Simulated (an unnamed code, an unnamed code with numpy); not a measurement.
# BN: band edges against volume, part 2 of 2

How do the gap and the masses of BN follow its volume? The cell was relaxed beforehand at this level; its volume lies 0.7 % under that of the starting entry.

unnamed code; DFT r2SCAN, scalar-relativistic, plane waves, PAW; PAW set soft_1.

So far, gap (eV): step 4 (band edges, V/V0 = 1) 4.24; step 6 (cell volume -2.0 %) 4.14; step 8 (cell volume +2.0 %) 4.33; step 10 (cell volume -4.0 %) 4.03; step 12 (cell volume +4.0 %) 4.41.

## (13) Cell, V/V0 = 0.94

The cell differs from the one that the last finished run ended in (a 4.213 → 4.013 Å, b 2.501 → 2.448 Å, c 3.824 → 3.621 Å, α 80.6 → 80.3°, β 35.8 → 37.0°, γ 63.6 → 62.8°).

Contents of input.yaml:

```yaml
crystal:
  lattice:
    - [0.0, 3.4077829771, 2.1196115884]
    - [1.2249047482, 0.0, 2.1196115884]
    - [1.2249047482, 3.4077829771, 0.0]
  atoms:
    - { symbol: B, position: [7.59567e-05, 7.59567e-05, 0.9999240433] }
    - { symbol: "N", position: [0.6666240433, 0.6666240433, 0.3333759567] }
kpoints:
  mp_grid: { grid: [8, 8, 8] }
hamiltonian:
  xc: r2scan
  pseudopotentials: { kind: paw, paw: { folder: soft_1 } }
scf:
  occupations: { method: gaussian, width: 0.02 }
output:
  forces: true
  stress: true
  eigenvalues: true
basis:
  ecutwfc: 600.0
relax:
  adjacent_minimum: "off"
  f_tol: 0.001
  max_steps: 60
  cell: { stress_tol: 0.02, fix: [volume] }
```

Command:

```bash
$ dft run input.yaml --threads 4 --pin off --max-ram 9216MiB --backend cpu --events-out ev --progress --plain --runs-dir out
```

Elapsed: 12 s, on 4 threads of Arm Neoverse V1, shared host; peak memory 0.41 GiB; 44 s of CPU time.

The pressure is 1.74 GPa.

## (14) Band edges, V/V0 = 0.94

Contents of input.yaml:

```yaml
crystal:
  lattice:
    - [0.0, 3.2806238544, 2.1595494301]
    - [1.2488519174, 0.0, 2.1595494301]
    - [1.2488519174, 3.2806238544, 0.0]
  atoms:
    - { symbol: B, position: [0.0001177483, 0.0001177483, 0.9998822517] }
    - { symbol: "N", position: [0.6665822517, 0.6665822517, 0.3334177483] }
kpoints:
  mp_grid: { grid: [8, 8, 8] }
hamiltonian:
  xc: r2scan
  pseudopotentials: { kind: paw, paw: { folder: soft_1 } }
scf:
  occupations: { method: gaussian, width: 0.01 }
  n_extra_bands: 8
output:
  eigenvalues: true
  eigenstates:
    kpoints:
      - [0.0, 0.5, 0.5]
      - [0.0, 0.501590088, 0.501590088]
      - [0.00417702, 0.5, 0.50417702]
      - [0.002749624, 0.502749624, 0.5]
      - [0.002953599, 0.501124362, 0.504077961]
      - [-0.002953599, 0.501124362, 0.498170763]
      - [0.001944278, 0.503068639, 0.501124362]
      - [-0.001944278, 0.499180084, 0.501124362]
      [... 98 more points cut here ...]
basis:
  ecutwfc: 600.0
checkpoint:
  read: start.run
  write: ck
  compress: false
  write_wavefunctions: false
  write_every: 100000
```

It took 2.9 s on 4 threads; peak memory 0.36 GiB; 11 s of CPU time.

Principal masses from central differences at 0.008 and 0.03 1/Å; none where several bands meet, where no mass tensor could be fitted or where the gap at the point is too small for a parabola. Band extrema:

```tsv
band	point	k1	k2	k3	valleys in the zone	degeneracy	E - E_VBM (eV)	direct gap there (eV)	m1 (m_e)	m2 (m_e)	m3 (m_e)	DOS mass of one valley (m_e)	conductivity mass (m_e)	non-parabolicity (1/eV)
conduction	T	0	0.5	0.5	1	1	3.922	5.785	0.214	0.718	2.19	0.695	0.459	-
valence	(0.5,0.36,-0.14)	0.5	0.3649	-0.1351	2	1	0	5.776	0.664	0.819	1.87	1.01	0.92	-
```

The gap is 3.922 eV, -314 meV against the first member of the series.

## (15) Cell, V/V0 = 1.06

The cell differs from the one that the last finished run ended in (a 3.928 → 4.177 Å, b 2.495 → 2.548 Å, c 3.510 → 3.769 Å, α 79.7 → 80.3°, β 38.7 → 37.0°, γ 61.6 → 62.8°).

input.yaml, the sections that differ from step 14:

```yaml
crystal:
  lattice:
    - [0.0, 3.5470278606, 2.2062207037]
    - [1.2749553882, 0.0, 2.2062207037]
    - [1.2749553882, 3.5470278606, 0.0]
  atoms:
    - { symbol: B, position: [7.59567e-05, 7.59567e-05, 0.9999240433] }
    - { symbol: "N", position: [0.6666240433, 0.6666240433, 0.3333759567] }
scf:
  occupations: { method: gaussian, width: 0.02 }
output:
  forces: true
  stress: true
  eigenvalues: true
relax:
  adjacent_minimum: "off"
  f_tol: 0.001
  max_steps: 60
  cell: { stress_tol: 0.02, fix: [volume] }
# kpoints, hamiltonian, basis: as in step 14
# checkpoint: removed
```

Wall time 13 s (4 threads); peak memory 0.45 GiB; 50 s of CPU time.

The pressure is -0.74 GPa.

## (16) Band edges, V/V0 = 1.06

Contents of input.yaml:

```yaml
crystal:
  lattice:
    - [0.0, 3.6818889175, 2.1658752761]
    - [1.2511357065, 0.0, 2.1658752761]
    - [1.2511357065, 3.6818889175, 0.0]
  atoms:
    - { symbol: B, position: [5.16217e-05, 5.16217e-05, 0.9999483783] }
    - { symbol: "N", position: [0.6666483783, 0.6666483783, 0.3333516217] }
kpoints:
  mp_grid: { grid: [8, 8, 8] }
hamiltonian:
  xc: r2scan
  pseudopotentials: { kind: paw, paw: { folder: soft_1 } }
scf:
  occupations: { method: gaussian, width: 0.01 }
  n_extra_bands: 8
output:
  eigenvalues: true
  eigenstates:
    kpoints:
      - [0.0, 0.5, 0.5]
      - [0.0, 0.501592995, 0.501592995]
      - [0.004687927, 0.5, 0.504687927]
      - [0.002757678, 0.502757678, 0.5]
      - [0.003314865, 0.501126418, 0.504441283]
      - [-0.003314865, 0.501126418, 0.497811553]
      - [0.001949973, 0.503076391, 0.501126418]
      - [-0.001949973, 0.499176445, 0.501126418]
      [... 98 more points cut here ...]
basis:
  ecutwfc: 600.0
checkpoint:
  read: start.run
  write: ck
  compress: false
  write_wavefunctions: false
  write_every: 100000
```

The job ended after 3.1 s (4 threads; peak memory 0.38 GiB; 11 s of CPU time).

Principal masses from central differences at 0.008 and 0.03 1/Å; none where several bands meet, where no mass tensor could be fitted or where the gap at the point is too small for a parabola. Band extrema:

```tsv
band	point	k1	k2	k3	valleys in the zone	degeneracy	E - E_VBM (eV)	direct gap there (eV)	m1 (m_e)	m2 (m_e)	m3 (m_e)	DOS mass of one valley (m_e)	conductivity mass (m_e)	non-parabolicity (1/eV)
conduction	T	0	0.5	0.5	1	1	4.493	5.87	0.229	0.87	2.59	0.803	0.509	-
valence	(0.5,0.35,-0.15)	0.5	0.3493	-0.1507	2	1	0	5.547	0.663	0.713	3.87	1.22	0.947	-
```

The gap is 4.493 eV, +257 meV against the first member of the series.

## (17) Cell, V/V0 = 0.91

The cell differs from the one that the last finished run ended in (a 4.272 → 3.970 Å, b 2.501 → 2.422 Å, c 3.889 → 3.582 Å, α 80.7 → 80.3°, β 35.3 → 37.0°, γ 64.0 → 62.8°).

input.yaml, the sections that differ from step 16:

```yaml
crystal:
  lattice:
    - [0.0, 3.3711373093, 2.0968182995]
    - [1.2117327086, 0.0, 2.0968182995]
    - [1.2117327086, 3.3711373093, 0.0]
  atoms:
    - { symbol: B, position: [7.59567e-05, 7.59567e-05, 0.9999240433] }
    - { symbol: "N", position: [0.6666240433, 0.6666240433, 0.3333759567] }
scf:
  occupations: { method: gaussian, width: 0.02 }
output:
  forces: true
  stress: true
  eigenvalues: true
relax:
  adjacent_minimum: "off"
  f_tol: 0.001
  max_steps: 60
  cell: { stress_tol: 0.02, fix: [volume] }
# kpoints, hamiltonian, basis: as in step 16
# checkpoint: removed
```

Run time: 15 s. Hardware: 4 threads; peak memory 0.4 GiB.

The pressure is 3.17 GPa.

## (18) Band edges, V/V0 = 0.91

Contents of input.yaml:

```yaml
crystal:
  lattice:
    - [0.0, 3.1835945392, 2.156407776]
    - [1.2476576419, 0.0, 2.156407776]
    - [1.2476576419, 3.1835945392, 0.0]
  atoms:
    - { symbol: B, position: [0.0001492659, 0.0001492659, 0.9998507341] }
    - { symbol: "N", position: [0.6665507341, 0.6665507341, 0.3334492659] }
kpoints:
  mp_grid: { grid: [8, 8, 8] }
hamiltonian:
  xc: r2scan
  pseudopotentials: { kind: paw, paw: { folder: soft_1 } }
scf:
  occupations: { method: gaussian, width: 0.01 }
  n_extra_bands: 8
output:
  eigenvalues: true
  eigenstates:
    kpoints:
      - [0.0, 0.5, 0.5]
      - [0.0, 0.501588567, 0.501588567]
      - [0.004053478, 0.5, 0.504053478]
      - [0.002745624, 0.502745624, 0.5]
      - [0.002866242, 0.501123287, 0.503989529]
      - [-0.002866242, 0.501123287, 0.498257044]
      - [0.001941449, 0.503064736, 0.501123287]
      - [-0.001941449, 0.499181837, 0.501123287]
      [... 98 more points cut here ...]
basis:
  ecutwfc: 600.0
checkpoint:
  read: start.run
  write: ck
  compress: false
  write_wavefunctions: false
  write_every: 100000
```

Wall time 2.7 s (4 threads); peak memory 0.35 GiB.

Principal masses from central differences at 0.008 and 0.03 1/Å; none where several bands meet, where no mass tensor could be fitted or where the gap at the point is too small for a parabola. Band extrema:

```tsv
band	point	k1	k2	k3	valleys in the zone	degeneracy	E - E_VBM (eV)	direct gap there (eV)	m1 (m_e)	m2 (m_e)	m3 (m_e)	DOS mass of one valley (m_e)	conductivity mass (m_e)	non-parabolicity (1/eV)
conduction	T	0	0.5	0.5	1	1	3.74	5.782	0.21	0.685	2.1	0.671	0.447	-
valence	(0.5,0.37,-0.13)	0.5	0.3706	-0.1294	2	1	0	5.87	0.663	0.87	1.57	0.967	0.911	-
```

The gap is 3.740 eV, -496 meV against the first member of the series.

## (19) Cell, V/V0 = 0.88

The cell differs from the one that the last finished run ended in (a 3.845 → 3.926 Å, b 2.491 → 2.395 Å, c 3.419 → 3.542 Å, α 79.5 → 80.3°, β 39.6 → 37.0°, γ 61.0 → 62.8°).

input.yaml, the sections that differ from step 18:

```yaml
crystal:
  lattice:
    - [0.0, 3.3336771275, 2.0735183898]
    - [1.1982678973, 0.0, 2.0735183898]
    - [1.1982678973, 3.3336771275, 0.0]
  atoms:
    - { symbol: B, position: [7.59567e-05, 7.59567e-05, 0.9999240433] }
    - { symbol: "N", position: [0.6666240433, 0.6666240433, 0.3333759567] }
scf:
  occupations: { method: gaussian, width: 0.02 }
output:
  forces: true
  stress: true
  eigenvalues: true
relax:
  adjacent_minimum: "off"
  f_tol: 0.001
  max_steps: 60
  cell: { stress_tol: 0.02, fix: [volume] }
# kpoints, hamiltonian, basis: as in step 18
# checkpoint: removed
```

Run time: 14 s. Hardware: 4 threads; peak memory 0.4 GiB; 52 s of CPU time.

The pressure is 5.17 GPa.

## (20) Band edges, V/V0 = 0.88

Contents of input.yaml:

```yaml
crystal:
  lattice:
    - [0.0, 3.088423014, 2.1523022839]
    - [1.2460782183, 0.0, 2.1523022839]
    - [1.2460782183, 3.088423014, 0.0]
  atoms:
    - { symbol: B, position: [0.0001880482, 0.0001880482, 0.9998119518] }
    - { symbol: "N", position: [0.6665119518, 0.6665119518, 0.3334880482] }
kpoints:
  mp_grid: { grid: [8, 8, 8] }
hamiltonian:
  xc: r2scan
  pseudopotentials: { kind: paw, paw: { folder: soft_1 } }
scf:
  occupations: { method: gaussian, width: 0.01 }
  n_extra_bands: 8
output:
  eigenvalues: true
  eigenstates:
    kpoints:
      - [0.0, 0.5, 0.5]
      - [0.0, 0.501586556, 0.501586556]
      - [0.003932302, 0.5, 0.503932302]
      - [0.002740396, 0.502740396, 0.5]
      - [0.002780558, 0.501121865, 0.503902422]
      - [-0.002780558, 0.501121865, 0.498341307]
      - [0.001937753, 0.503059617, 0.501121865]
      - [-0.001937753, 0.499184112, 0.501121865]
      [... 98 more points cut here ...]
basis:
  ecutwfc: 600.0
checkpoint:
  read: start.run
  write: ck
  compress: false
  write_wavefunctions: false
  write_every: 100000
```

Wall time 2.6 s (4 threads); peak memory 0.34 GiB.

Principal masses from central differences at 0.008 and 0.03 1/Å; none where several bands meet, where no mass tensor could be fitted or where the gap at the point is too small for a parabola. Band extrema:

```tsv
band	point	k1	k2	k3	valleys in the zone	degeneracy	E - E_VBM (eV)	direct gap there (eV)	m1 (m_e)	m2 (m_e)	m3 (m_e)	DOS mass of one valley (m_e)	conductivity mass (m_e)	non-parabolicity (1/eV)
conduction	T	0	0.5	0.5	1	1	3.54	5.789	0.21	0.665	2.09	0.662	0.444	-
valence	(-0.5,-0.62,-0.12)	0.5	0.377	-0.123	2	1	0	5.984	0.663	0.936	1.33	0.937	0.901	-
```

The gap is 3.540 eV, -697 meV against the first member of the series.

## (21) The series

This step: DFT r2SCAN, scalar-relativistic, plane waves, PAW; PAW set soft_1 (unnamed code with numpy post-processing).

Volume imposed, shape and ions relaxed. Series, by row:

```tsv
V/V0	strain of the first free axis	strain of the second free axis	pressure (GPa)	volume (Å³/atom)	gap (eV)	VBM	CBM	electron conductivity mass (m_e)	hole conductivity mass (m_e)
0.88	-	-	5.17	8.283	3.54	(-0.5,-0.62,-0.12)	T	0.444	0.901
0.91	-	-	3.17	8.565	3.74	(0.5,0.37,-0.13)	T	0.447	0.911
0.94	-	-	1.74	8.848	3.922	(0.5,0.36,-0.14)	T	0.459	0.92
0.96	-	-	1.01	9.036	4.034	(0.5,0.36,-0.14)	T	0.467	0.925
0.98	-	-	0.44	9.224	4.138	(0.5,0.36,-0.14)	T	0.475	0.93
1	-	-	-0.01	9.412	4.236	(0.5,0.36,-0.14)	T	0.473	0.934
1.02	-	-	-0.34	9.601	4.328	(-0.5,-0.65,-0.15)	T	0.492	0.939
1.04	-	-	-0.57	9.789	4.414	(0.5,0.35,-0.15)	T	0.502	0.942
1.06	-	-	-0.74	9.977	4.493	(0.5,0.35,-0.15)	T	0.509	0.947
```

## (22) What came out

```
V/V0 = 0.88 : gap 3.540 eV, electron conductivity mass 0.444 mₑ, pressure 5.2 GPa
V/V0 = 0.91 : gap 3.740 eV, electron conductivity mass 0.447 mₑ, pressure 3.2 GPa
V/V0 = 0.94 : gap 3.922 eV, electron conductivity mass 0.459 mₑ, pressure 1.7 GPa
V/V0 = 0.96 : gap 4.034 eV, electron conductivity mass 0.467 mₑ, pressure 1.0 GPa
V/V0 = 0.98 : gap 4.138 eV, electron conductivity mass 0.475 mₑ, pressure 0.4 GPa
V/V0 = 1    : gap 4.236 eV, electron conductivity mass 0.473 mₑ, pressure 0.0 GPa
V/V0 = 1.02 : gap 4.328 eV, electron conductivity mass 0.492 mₑ, pressure -0.3 GPa
V/V0 = 1.04 : gap 4.414 eV, electron conductivity mass 0.502 mₑ, pressure -0.6 GPa
V/V0 = 1.06 : gap 4.493 eV, electron conductivity mass 0.509 mₑ, pressure -0.7 GPa
```

What this shows: A parabola through the 5 volumes nearest rest with the conduction minimum at T gives dE_g/dlnV = 4.73 eV at V/V0 = 1, and the pressures give a bulk modulus of 20 GPa there, so the gap moves by -243 meV/GPa. The structure type is kept, and no dislocations or phase changes relieve the strain. Masses in the series are curvatures where the edge is a single band and thermal averages where it is degenerate or crowded, so they are not all alike in kind. Semilocal functionals usually give gaps that are too small, and light masses that are too light along with them. The PAW files were made for PBE, whichever functional acts on the valence electrons.

[Launcher and loader lines and one remark on files are left out of these logs.]

[Logs are printed without paths, hosts, clocks, repeated set-up lines and the standing remarks that a program may print on its own settings, such as how far it seeks lower states.]

[Hosts, paths, dates, database ids (printed as entryN), source tags and the programs' standing remarks are cut or masked in the printed files.]
